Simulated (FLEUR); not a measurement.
# Calculated records

```cif
data_cu2o
_symmetry_space_group_name_H-M 'Pn-3m:1'
_symmetry_Int_Tables_number 224
_cell_length_a 4.2600
_cell_length_b 4.2600
_cell_length_c 4.2600
_cell_angle_alpha 90.000
_cell_angle_beta 90.000
_cell_angle_gamma 90.000
_cell_volume 77.31
loop_
_atom_site_label
_atom_site_type_symbol
_atom_site_symmetry_multiplicity
_atom_site_Wyckoff_symbol
_atom_site_fract_x
_atom_site_fract_y
_atom_site_fract_z
_atom_site_occupancy
Cu1 Cu 4 b 0.25000 0.25000 0.25000 1
O1 O 2 a 0.00000 0.00000 0.00000 1
_calc_subject 'Magnetic state of Cu2O (Cuprite) from several starts'
_calc_method 'PBEsol; all-electron FLAPW, Dirac cores, scalar-relativistic bands'
_calc_program 'FLEUR MaX-R8.1'
_calc_settings_of_one_run 'kmax 4.4 1/bohr, gmax 13.2 1/bohr, muffin tin radii Cu: 2.17, O: 1.23 bohr, lmax Cu: [8, 6], O: [6, 4], hist occupations, smearing width 0.05 eV, mixer Anderson, mixing 0.05, max iterations 130, stop 2.00e-5 me/bohr³, collinear spin, 6×6×6 k-mesh, mesh matched on, starting moments 1 1 1 1 0 0 μB'
_calc_cost '3 runs, 3.2 min in all on 4 MPI ranks of AMD EPYC 7R43, shared host (the runs of this entry)'
_calc_notes 'The database entry behind the starting cell differs from later determinations by our own check (0.1 to 0.3 % short, probably kX units).'
_calc_lowest_state_found 'non-magnetic (initial ferro ++++)'
_calc_largest_site_spin_moment '0 μB'
```

[Logs and program files are shortened in this print: banners, set-up blocks, solver, clock and traceback lines can be left out without a mark of their own.]

[Logs are printed without paths, hosts, clocks, repeated set-up lines and the standing remarks that a program may print on its own settings, such as how far it seeks lower states.]

[Hosts, paths, dates, database ids (printed as entryN), source tags and the programs' standing remarks are cut or masked in the printed files.]

[Where a cell is said to come from a database of computed structures, the database is the Materials Project.]
